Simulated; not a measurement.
## The vacancy V_Ti in TiO2 (Pbcn) at charge 0

Aim: the structure, spin and electronic states of V_Ti in TiO2 (Pbcn) with charge 0. The model is a cell of 96 host atoms with 1 Ti taken out.

Calculated with an electronic-structure code; plane-wave PAW DFT, r2SCAN; relaxation and single points of a defect supercell.

### 1. Starting point

The cell holds 95 atoms: 31 Ti and 64 O. Its edges and angles: a = 9.092 Å, b = 11.028 Å, c = 9.789 Å, α = 90.0°, β = 90.0°, γ = 90.0°. It derives from TiO2 (space group Pbcn). Nearest the centre at fractional (0.500, 0.412, 0.625): O67 at 1.87 Å, O17 at 1.87 Å, O19 at 1.95 Å, O54 at 1.95 Å, O47 at 2.10 Å, O93 at 2.10 Å, Ti87 at 3.12 Å, Ti75 at 3.12 Å.

The host's dielectric constants go in as inputs: (8.12, 6.56, 7.66) for the electrons alone, (96.87, 32.60, 88.34) with the ions, computed on the host (DFPT, PBEsol, on the r2SCAN cell), and a cell off the functional's own equilibrium shifts the ionic part.

The cell's shortest repeat is 9.1 Å.

The run is spin-polarised, with the moment locked to 2 μB.

### 2. Geometry, r2SCAN

Random displacements of about 0.05 Å break the site symmetry at the start, so that the relaxation can reach a distorted minimum if there is one. Forces are taken at one point at (¼, ¼, ¼). The moment is locked at 2 μB to get this spin state; other moments, where tried, are runs of their own.

File q0_M2.relax/input.yaml:

```yaml
crystal:
  lattice:
    - [9.09218302, 0.0, 0.0]
    - [0.0, 11.02768453, 0.0]
    - [0.0, 0.0, 9.78927108]
  atoms:
    - { symbol: Ti, position: [0.25, 0.33790859, 0.375] }
    - { symbol: Ti, position: [0.0, 0.41209141, 0.125] }
[... 2 atom lines left out ...]
    - { symbol: O, position: [0.36443559, 0.30908112, 0.04041709] }
    - { symbol: O, position: [0.11443559, 0.44091888, 0.45958291] }
    - { symbol: O, position: [0.38556441, 0.44091888, 0.29041709] }
[... 1 atom line left out ...]
    - { symbol: O, position: [0.36443559, 0.19091888, 0.29041709] }
[... 2 atom lines left out ...]
    - { symbol: O, position: [0.13556441, 0.19091888, 0.45958291] }
    - { symbol: Ti, position: [0.25, 0.33790859, 0.875] }
    - { symbol: Ti, position: [0.0, 0.41209141, 0.625] }
    - { symbol: Ti, position: [0.25, 0.16209141, 0.625] }
[... 1 atom line left out ...]
    - { symbol: O, position: [0.36443559, 0.30908112, 0.54041709] }
[... 1 atom line left out ...]
    - { symbol: O, position: [0.38556441, 0.44091888, 0.79041709] }
    - { symbol: O, position: [0.13556441, 0.30908112, 0.70958291] }
    - { symbol: O, position: [0.36443559, 0.19091888, 0.79041709] }
[... 1 atom line left out ...]
    - { symbol: O, position: [0.38556441, 0.05908112, 0.54041709] }
[... 9 atom lines left out ...]
    - { symbol: O, position: [0.36443559, 0.69091888, 0.29041709] }
[... 1 atom line left out ...]
    - { symbol: O, position: [0.38556441, 0.55908112, 0.04041709] }
[... 3 atom lines left out ...]
    - { symbol: Ti, position: [0.25, 0.66209141, 0.625] }
[... 1 atom line left out ...]
    - { symbol: O, position: [0.36443559, 0.80908112, 0.54041709] }
[... 3 atom lines left out ...]
    - { symbol: O, position: [0.36443559, 0.69091888, 0.79041709] }
    - { symbol: O, position: [0.11443559, 0.55908112, 0.70958291] }
    - { symbol: O, position: [0.38556441, 0.55908112, 0.54041709] }
[... 1 atom line left out ...]
    - { symbol: Ti, position: [0.75, 0.33790859, 0.375] }
[... 2 atom lines left out ...]
    - { symbol: Ti, position: [0.5, 0.08790859, 0.375] }
[... 1 atom line left out ...]
    - { symbol: O, position: [0.61443559, 0.44091888, 0.45958291] }
[... 1 atom line left out ...]
    - { symbol: O, position: [0.63556441, 0.30908112, 0.20958291] }
[... 3 atom lines left out ...]
    - { symbol: O, position: [0.63556441, 0.19091888, 0.45958291] }
    - { symbol: Ti, position: [0.75, 0.33790859, 0.875] }
    - { symbol: Ti, position: [0.75, 0.16209141, 0.625] }
    - { symbol: Ti, position: [0.5, 0.08790859, 0.875] }
    - { symbol: O, position: [0.86443559, 0.30908112, 0.54041709] }
    - { symbol: O, position: [0.61443559, 0.44091888, 0.95958291] }
    - { symbol: O, position: [0.88556441, 0.44091888, 0.79041709] }
    - { symbol: O, position: [0.63556441, 0.30908112, 0.70958291] }
    - { symbol: O, position: [0.86443559, 0.19091888, 0.79041709] }
    - { symbol: O, position: [0.61443559, 0.05908112, 0.70958291] }
[... 1 atom line left out ...]
    - { symbol: O, position: [0.63556441, 0.19091888, 0.95958291] }
[... 3 atom lines left out ...]
    - { symbol: Ti, position: [0.5, 0.58790859, 0.375] }
[... 5 atom lines left out ...]
    - { symbol: O, position: [0.61443559, 0.55908112, 0.20958291] }
[... 1 atom line left out ...]
    - { symbol: O, position: [0.63556441, 0.69091888, 0.45958291] }
[... 2 atom lines left out ...]
    - { symbol: Ti, position: [0.75, 0.66209141, 0.625] }
    - { symbol: Ti, position: [0.5, 0.58790859, 0.875] }
[... 3 atom lines left out ...]
    - { symbol: O, position: [0.63556441, 0.80908112, 0.70958291] }
[... 1 atom line left out ...]
    - { symbol: O, position: [0.61443559, 0.55908112, 0.70958291] }
    - { symbol: O, position: [0.88556441, 0.55908112, 0.54041709] }
    - { symbol: O, position: [0.63556441, 0.69091888, 0.95958291] }
  host:
    repeats: [2, 2, 2]
    atoms:
      - { symbol: Ti, position: [0.5, 0.67581718, 0.75] }
      - { symbol: Ti, position: [0.0, 0.82418282, 0.25] }
      # ... 10 more atoms of the perfect host
basis:
  ecutwfc: 500
  xc_grid: 2
hamiltonian:
  xc: r2scan
  pseudopotentials: { kind: paw, paw: { folder: soft_1 } }
kpoints:
  mp_grid: { grid: [1, 1, 1], shift: [0.25, 0.25, 0.25] }
magnetization:
  spin_polarized: true
  initial_magnetization: 2
  spin_locking: { lock_magnetization: hard }
scf:
  occupations: { method: fixed }
  max_iter: 80
output:
  forces: true
  charged_corrections:
    epsilon: [8.12, 6.56, 7.66]
    static_epsilon: [96.87, 32.6, 88.34]
    defect_position: [0.5, 0.412091, 0.625]
relax:
  f_tol: 0.02
  max_steps: 80
  random_displacement: { amplitude: 0.05, seed: 2909 }
checkpoint:
  write: "../q0_M2.relax.run"
  compress: false
  write_wavefunctions: true
  write_every: 100000
```

The run is started by

```bash
dft run input.yaml --threads 32 --pin off --max-ram 56524MiB --backend cuda --events-out ev --progress --plain --runs-dir out --max-vram 78GiB
```

Numbers of over 12 decimals in the logs are rounded to 6 here.

The log of the run:

```text
[... repeated set-up lines and file paths are left out, and long positions are rounded to six places ...]
Warning: This run holds its total moment fixed (magnetization.spin_locking.lock_magnetization: hard) and mixes its density by anderson or broyden (scf.mixing.algorithm, typed or taken by auto). [...]
Engine: dft, aarch64-unknown-linux-gnu
Pseudopotentials: kind: paw
Pseudopotential: Ti, paw, valence charge 12, recommended cutoff 500 eV (meta_gga), soft_1/Ti.paw
Pseudopotential: O, paw, valence charge 6, recommended cutoff 500 eV (meta_gga), soft_1/O.paw
Functional definition: r2SCAN
  parameter k0 = 0.174
  parameter k1 = 0.065
  parameter a1 = 4.9479
  exchange = r2scan_x(k0 = k0, k1 = k1, a1 = a1)
  correlation = r2scan_c
[...]
Crystal: 95 atoms, lattice volume = 981.528 Å³
Basis set: ecut = 500 eV, 24899 PW (Γ), exchange–correlation on 144×162×144 points (8 copies of the dense FFT grid, shifted against one another)
Bands: 474, of which v1, the nominal top of the filled ones, is band 378 counted from 1 (377 counted from 0)
Symmetry: 1 space group operations
k-points: 1
Non-local potential: Ti, projectors of the file, l = 0: 3, l = 1: 2, l = 2: 3, l = 3: 1
Non-local potential: O, projectors of the file, l = 0: 2, l = 1: 2, l = 2: 1
PAW form: soft (Blöchl's): semilocal exchange-correlation on the pseudo side does not see the compensation charge
PAW frozen core: Ti, regenerated for the run's functional (the file was generated under x = pbe(κ = 0.804, μ = 0.219515), c = pbe(β = 0.066725))
PAW frozen core: O, regenerated for the run's functional (the file was generated under x = pbe(κ = 0.804, μ = 0.219515), c = pbe(β = 0.066725))
PAW one-centre angular grid: Ti, 590 points (default); XC on 160 Gauss nodes
PAW one-centre angular grid: O, 302 points (default); XC on 160 Gauss nodes
Initial density: superposition of atomic densities (chi_scale 0.1, normalization cell, long waves kept (reshape's long-wave potential 0.52 eV rms))
Starting moments: Σ|m| = 2 μB on 95 of 95 sites
Initial wavefunctions: pseudopotential atomic-orbital guess
[...]
Functional: x = r2scan, c = r2scan; τ floored in thin density (d = 2e-4 eV/Å³)
SCF iter   1: F=—  HF=-114159.726844 eV  |F-HF|=—  |Δ(HF+E_count)|=         —  Δρ=5.05e-2 (↑4.29e-2 ↓5.05e-2)  dr2=1.08e2  dr2_τ=2.81e0  dr2_m=7.26e-1  M=2.000 μB ∫|m|=2.112 μB  β_m=1.20  ethr=3.10e-3  ⟨swp⟩=4.0  Hψ=2569  notcnv=0  defer=186
preconditioner: auto → Resta (q_TF=auto, 2.612 Å⁻¹)  ε∞=7.2  [insulator: Δε(μ)=0.104 eV  Ē_g=10.690 eV  n_scr=282 (ndim 8)  ℏωp=26.7 eV  f_vac=0.001  ε∞_Penn≈7.2]
spin=Collinear: Resta preconditioning applied to the charge; magnetization (m = ρ↑ − ρ↓) channel mixes plain (no charge-response kernel on spin).
SCF iter   2: F=—  HF=-114156.316584 eV  |F-HF|=—  |Δ(HF+E_count)|=    3.41e0  Δρ=3.24e-2 (↑2.95e-2 ↓3.24e-2)  dr2=4.23e1  dr2_τ=7.43e-1  dr2_m=3.22e-1  M=2.000 μB ∫|m|=2.254 μB  β_m=1.20  ethr=3.10e-3  ⟨swp⟩=2.5  Hψ=1532  notcnv=0  defer=182  κ⁻¹=1.0e0(r=1)
[...]
SCF iter  30: F=-114158.708085 eV  HF=-114158.708084 eV  |F-HF|=1.21e-6  |Δ(HF+E_count)|=   1.90e-5  Δρ=2.04e-5 (↑1.85e-5 ↓2.04e-5)  dr2=7.63e-6  dr2_τ=8.67e-8  dr2_m=1.72e-7  M=2.000 μB ∫|m|=4.632 μB  ethr=1.32e-9  ⟨swp⟩=2.0  Hψ=3202  notcnv=0
SCF 1 converged in 30 iterations: F = -114158.708085 eV  dr2 = 7.63e-6
  greatest PAW one-centre occupation: 1.000 electrons in one spin orbital (limit 2), on the Ti atom at site 0 (counted from 0), in its partial waves of l = 1
relax step   1: F+E_penalty+E_count = -114158.70808522 eV  Δ(F+E_penalty+E_count) = +0.000e0 eV  max|allowed force component| = 2.365e0 eV/Å  Δτ_max = 0.0000 Å  (30 SCF iters, dr2 threshold 1.00e-5 eV, accepted)
[... the SCF cycles and remarks between the steps are left out from here to the last step ...]
relax step   2: F+E_penalty+E_count = -114160.53256459 eV  Δ(F+E_penalty+E_count) = -1.824e0 eV  max|allowed force component| = 1.291e0 eV/Å  Δτ_max = 0.1348 Å  (9 SCF iters, dr2 threshold 1.00e-4 eV, accepted)
relax step   3: F+E_penalty+E_count = -114160.20691311 eV  Δ(F+E_penalty+E_count) = +3.257e-1 eV  max|allowed force component| = 5.116e0 eV/Å  Δτ_max = 0.1315 Å  (10 SCF iters, dr2 threshold 1.00e-4 eV, rejected (line search))
relax step   4: F+E_penalty+E_count = -114161.09987140 eV  Δ(F+E_penalty+E_count) = -5.673e-1 eV  max|allowed force component| = 4.091e-1 eV/Å  Δτ_max = 0.0581 Å  (16 SCF iters, accepted)
relax step   5: F+E_penalty+E_count = -114161.15631594 eV  Δ(F+E_penalty+E_count) = -5.644e-2 eV  max|allowed force component| = 4.180e-1 eV/Å  Δτ_max = 0.0175 Å  (7 SCF iters, dr2 threshold 1.68e-5 eV, accepted)
relax step   6: F+E_penalty+E_count = -114160.75018519 eV  Δ(F+E_penalty+E_count) = +4.061e-1 eV  max|allowed force component| = 1.376e0 eV/Å  Δτ_max = 0.1500 Å  (12 SCF iters, dr2 threshold 1.75e-5 eV, rejected (line search))
relax step   7: F+E_penalty+E_count = -114161.21186223 eV  Δ(F+E_penalty+E_count) = -5.555e-2 eV  max|allowed force component| = 9.722e-2 eV/Å  Δτ_max = 0.0434 Å  (16 SCF iters, accepted)
relax step   8: F+E_penalty+E_count = -114161.21712799 eV  Δ(F+E_penalty+E_count) = -5.266e-3 eV  max|allowed force component| = 7.221e-2 eV/Å  Δτ_max = 0.0097 Å  (10 SCF iters, dr2 threshold 5.91e-7 eV, accepted)
relax step   9: F+E_penalty+E_count = -114161.22046540 eV  Δ(F+E_penalty+E_count) = -3.337e-3 eV  max|allowed force component| = 2.988e-2 eV/Å  Δτ_max = 0.0094 Å  (12 SCF iters, accepted)
relax step  10: F+E_penalty+E_count = -114161.22116067 eV  Δ(F+E_penalty+E_count) = -6.953e-4 eV  max|allowed force component| = 3.786e-2 eV/Å  Δτ_max = 0.0121 Å  (12 SCF iters, accepted)
relax step  11: F+E_penalty+E_count = -114161.22175814 eV  Δ(F+E_penalty+E_count) = -5.975e-4 eV  max|allowed force component| = 2.167e-2 eV/Å  Δτ_max = 0.0077 Å  (12 SCF iters, accepted)
[...]
relax step  12: F+E_penalty+E_count = -114161.22212564 eV  Δ(F+E_penalty+E_count) = -3.675e-4 eV  max|allowed force component| = 1.271e-2 eV/Å  Δτ_max = 0.0034 Å  (10 SCF iters, accepted)
[...]
SCF converged after 2 iterations
[...]
- { symbol: Ti, position: [0.000186, 0.911664, 0.625221] }
    - { symbol: Ti, position: [0.250570, 0.661988, 0.625261] }
    - { symbol: Ti, position: [0.000156, 0.590434, 0.876428] }
    - { symbol: O, position: [0.363809, 0.811668, 0.540747] }
    - { symbol: O, position: [0.115255, 0.939368, 0.960123] }
    - { symbol: O, position: [0.385563, 0.941582, 0.790657] }
    - { symbol: O, position: [0.135261, 0.809663, 0.710458] }
    - { symbol: O, position: [0.364340, 0.689744, 0.790551] }
    - { symbol: O, position: [0.114020, 0.556286, 0.710592] }
    - { symbol: O, position: [0.375825, 0.567463, 0.534496] }
    - { symbol: O, position: [0.136028, 0.690582, 0.959649] }
    - { symbol: Ti, position: [0.757559, 0.328723, 0.370016] }
    - { symbol: Ti, position: [0.501044, 0.415647, 0.124781] }
    - { symbol: Ti, position: [0.749721, 0.160693, 0.122790] }
    - { symbol: Ti, position: [0.501453, 0.086320, 0.374552] }
    - { symbol: O, position: [0.865958, 0.308032, 0.041235] }
    - { symbol: O, position: [0.618724, 0.444227, 0.444183] }
    - { symbol: O, position: [0.887854, 0.438972, 0.291274] }
    - { symbol: O, position: [0.637165, 0.308958, 0.206936] }
    - { symbol: O, position: [0.864480, 0.188779, 0.288997] }
    - { symbol: O, position: [0.614523, 0.059010, 0.208854] }
    - { symbol: O, position: [0.885404, 0.058101, 0.040694] }
    - { symbol: O, position: [0.634912, 0.191408, 0.458013] }
    - { symbol: Ti, position: [0.755097, 0.337737, 0.878332] }
    - { symbol: Ti, position: [0.750318, 0.161696, 0.625283] }
    - { symbol: Ti, position: [0.499213, 0.086629, 0.875952] }
    - { symbol: O, position: [0.858946, 0.310071, 0.544270] }
    - { symbol: O, position: [0.610632, 0.439387, 0.955317] }
    - { symbol: O, position: [0.884548, 0.439426, 0.789354] }
    - { symbol: O, position: [0.639320, 0.301797, 0.712368] }
    - { symbol: O, position: [0.869356, 0.189828, 0.791022] }
    - { symbol: O, position: [0.614210, 0.061334, 0.710259] }
    - { symbol: O, position: [0.885965, 0.057962, 0.540036] }
    - { symbol: O, position: [0.636256, 0.191391, 0.956774] }
    - { symbol: Ti, position: [0.750743, 0.836733, 0.375397] }
    - { symbol: Ti, position: [0.500089, 0.910890, 0.125160] }
    - { symbol: Ti, position: [0.744687, 0.661143, 0.125069] }
    - { symbol: Ti, position: [0.493825, 0.585694, 0.385126] }
    - { symbol: O, position: [0.865423, 0.809308, 0.039807] }
    - { symbol: O, position: [0.614260, 0.941101, 0.459455] }
    - { symbol: O, position: [0.884744, 0.939356, 0.289916] }
    - { symbol: O, position: [0.635578, 0.808763, 0.209698] }
    - { symbol: O, position: [0.864284, 0.690739, 0.290571] }
    - { symbol: O, position: [0.613353, 0.560054, 0.204713] }
    - { symbol: O, position: [0.885468, 0.557433, 0.040105] }
    - { symbol: O, position: [0.636040, 0.689543, 0.459959] }
    - { symbol: Ti, position: [0.749875, 0.836479, 0.876826] }
    - { symbol: Ti, position: [0.500098, 0.911939, 0.625223] }
    - { symbol: Ti, position: [0.750180, 0.661809, 0.624865] }
    - { symbol: Ti, position: [0.507129, 0.585254, 0.864899] }
    - { symbol: O, position: [0.864856, 0.809772, 0.539789] }
    - { symbol: O, position: [0.614341, 0.941459, 0.959831] }
    - { symbol: O, position: [0.885469, 0.941181, 0.790786] }
    - { symbol: O, position: [0.636193, 0.811569, 0.709306] }
    - { symbol: O, position: [0.868090, 0.692978, 0.790812] }
    - { symbol: O, position: [0.624254, 0.566520, 0.715112] }
    - { symbol: O, position: [0.885692, 0.556420, 0.539087] }
    - { symbol: O, position: [0.636779, 0.692349, 0.959706] }
```

The job ended after 20 s (1 × NVIDIA GB200 with 32 threads of Arm Neoverse V2, shared host; peak memory 2.7 GiB; 68 s of CPU time).

Relaxation path:

| step | energy less that of the first step (eV) | largest force component (eV/Å) |
| --- | --- | --- |
| 1 | 0.0000 | 2.3652 |
| 2 | -1.8245 | 1.2915 |
| 3 | -1.4988 | 5.1162 |
| 4 | -2.3918 | 0.4091 |
| 5 | -2.4482 | 0.4180 |
| 6 | -2.0421 | 1.3763 |
| 7 | -2.5038 | 0.0972 |
| 8 | -2.5090 | 0.0722 |
| 9 | -2.5124 | 0.0299 |
| 10 | -2.5131 | 0.0379 |
| 11 | -2.5137 | 0.0217 |
| 12 | -2.5140 | 0.0127 |

Relaxation steps 3, 6 were tried and not accepted.

The atoms that moved most (Å, from the sites as typed, ahead of the random displacement, the mean shift of all atoms taken out):

| atom | dx | dy | dz | length |
| --- | --- | --- | --- | --- |
| O19 | -0.079 | 0.072 | 0.125 | 0.165 |
| O54 | 0.038 | 0.041 | -0.151 | 0.161 |
| O47 | -0.090 | 0.097 | -0.059 | 0.145 |
| O93 | 0.088 | 0.086 | 0.053 | 0.134 |
| Ti49 | 0.067 | -0.097 | -0.049 | 0.128 |
| Ti13 | -0.057 | -0.097 | 0.058 | 0.127 |
| Ti87 | 0.064 | -0.025 | -0.100 | 0.121 |
| Ti75 | -0.057 | -0.020 | 0.098 | 0.116 |

The largest force component ends at 0.0127 eV/Å, within the tolerance of 0.02 eV/Å. The energy fell by 2.51 eV, counted from the randomly displaced start.

The atoms nearest to the centre after the run:

| atom | distance (Å) |
| --- | --- |
| O67 | 1.953 |
| O17 | 1.955 |
| O54 | 2.103 |
| O19 | 2.108 |
| O93 | 2.226 |
| O47 | 2.235 |
| Ti87 | 3.028 |
| Ti75 | 3.030 |

(Continued in part 2 of 2.)

[Logs are printed without paths, hosts, clocks, repeated set-up lines and the standing remarks that a program may print on its own settings, such as how far it seeks lower states.]

[Hosts, paths, dates, database ids (printed as entryN), source tags and the programs' standing remarks are cut or masked in the printed files.]

[A defect's name tells the site on which it was built; relaxed atoms can leave that site.]

[For some hosts the program warned that the k-mesh of the response run may be too coarse for force constants and the static dielectric constant; such warnings are not shown here.]
